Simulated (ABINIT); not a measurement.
Planning a run of ABINIT 10.8.3 on AlP (F-43m). The input:

```
acell 3*1.0 Angstrom
rprim 
  -0.000000000000 2.736483713000 2.736483713000
  2.736483713000 -0.000000000000 2.736483713000
  2.736483713000 2.736483713000 -0.000000000000
ntypat 2
znucl 13 15
natom 2
typat 1 2
xred 
  0.000000000000 0.000000000000 0.000000000000
  0.750000000000 0.750000000000 0.750000000000
pp_dirpath "pseudos"
pseudos "Al.upf, P.upf"
ecut 18
ngkpt 4 4 4
nshiftk 1
shiftk 0 0 0
kptopt 1
chksymbreak 0
istwfk *1
occopt 1
irdwfk 1
optdriver 4
nband 318
gwcalctyp 0
ecutsigx 18
symsigma 1
nkptgw 3
kptgw 
  0.0000000000 0.0000000000 0.0000000000
  0.5000000000 0.5000000000 0.0000000000
  0.5000000000 0.0000000000 0.0000000000
bdgw 
  2 8
  3 6
  3 7
ecuteps 22
irdscr 1
ppmodel 1
indata_prefix "in"
outdata_prefix "out"
tmpdata_prefix "tmp"
```

```sh
OMP_NUM_THREADS=1 mpirun -n 4 abinit run.abi > log
```

**Question.** Estimate wall time and host memory on 4 MPI ranks of Arm Neoverse V1, shared host.

It took 9.7 min; on shared hardware allow 4.8 min to 19 min. Peak host memory was 3.0 GiB.

[Paths, hosts, dates, memory and timing lines, banners, echoed tables and standing remarks are left out of the program output.]

[Logs are printed without paths, hosts, clocks, repeated set-up lines and the standing remarks that a program may print on its own settings, such as how far it seeks lower states.]

[Runs of the session that timed out or met a known fault of the program may be left out.]

[Hosts, paths, dates, database ids (printed as entryN), source tags and the programs' standing remarks are cut or masked in the printed files.]

[G0W0 gaps are taken among the corrected bands and points alone; a level outside them can change the order at an edge.]

[Where the unnamed code stands beside ABINIT at settings called matched, ABINIT's density can come from a denser mesh and the files from another edition; pairs whose starting gaps differed by over 0.03 eV were left out, so agreement reads better than it is.]
